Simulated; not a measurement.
Consider GdTl, space group Pm-3m.

```cif
data_structure
_symmetry_space_group_name_H-M 'P 1'
_symmetry_Int_Tables_number 1
_cell_length_a 3.8136
_cell_length_b 7.6271
_cell_length_c 5.3932
_cell_angle_alpha 45.000
_cell_angle_beta 90.000
_cell_angle_gamma 90.000
_cell_volume 110.92
loop_
_atom_site_label
_atom_site_type_symbol
_atom_site_fract_x
_atom_site_fract_y
_atom_site_fract_z
_atom_site_occupancy
Gd1 Gd 0.00000 0.00000 0.00000 1
Gd2 Gd 0.00000 0.50000 0.00000 1
Tl3 Tl 0.50000 0.00000 0.50000 1
Tl4 Tl 0.50000 0.50000 0.50000 1
```

Level of theory: PBEsol with U = 6 eV on Gd f; plane-wave spin-polarised DFT, collinear, default PAW files, self-consistent single point. Settings: cutoff 420 eV, 10×5×10 k-mesh, Fermi-Dirac occupations, smearing width 0.1 eV, search for lower states off, initial order antiferro q=(0,1/2,1/2) +-, supercell matrix ([1, 0, 0], [0, 2, 0], [0, 1, 1]), start orbitals atoms, PAW set soft 2, starting moments 7 -7 0 0 μB. Functional: PBEsol with U = 6 eV on Gd f. The cell is a computed entry of a database, at its computed volume; whether it is the phase that this substance takes at low temperature was not checked, so the results belong to this structure alone. The program's own search for lower states was off in the run that this rests on. The 4f shell is half filled, so it carries no orbital moment to first order.

Q: What does the calculation give for the site moment?

By Hund's rule a half-filled 4f shell holds seven parallel spins, so Gd carries about 7 μB. Opposed moments of equal size cancel, so the cell has no net moment. Symmetry leaves 2 kinds of site among the 4 atoms, and equivalent atoms carry values of equal size. Of the site moment by atom, the largest in size is 7.24 μB, on Gd1.

Site moment by atom:

```csv
atom,site moment (μB)
Gd1,7.24
Gd2,-7.24
Tl3,0.00
Tl4,0.00
```

Measured cost: 9.7 s on 4 threads of Arm Neoverse V2, shared host (SCF, PBEsol+U, spin-polarised, GdTl, 4 atoms, k-mesh 10×5×10, cutoff 420 eV).

[Logs and program files are shortened in this print: banners, set-up blocks, solver, clock and traceback lines can be left out without a mark of their own.]

[Logs are printed without paths, hosts, clocks, repeated set-up lines and the standing remarks that a program may print on its own settings, such as how far it seeks lower states.]

[Hosts, paths, dates, database ids (printed as entryN), source tags and the programs' standing remarks are cut or masked in the printed files.]

[Where a cell is said to come from a database of computed structures, the database is the Materials Project.]
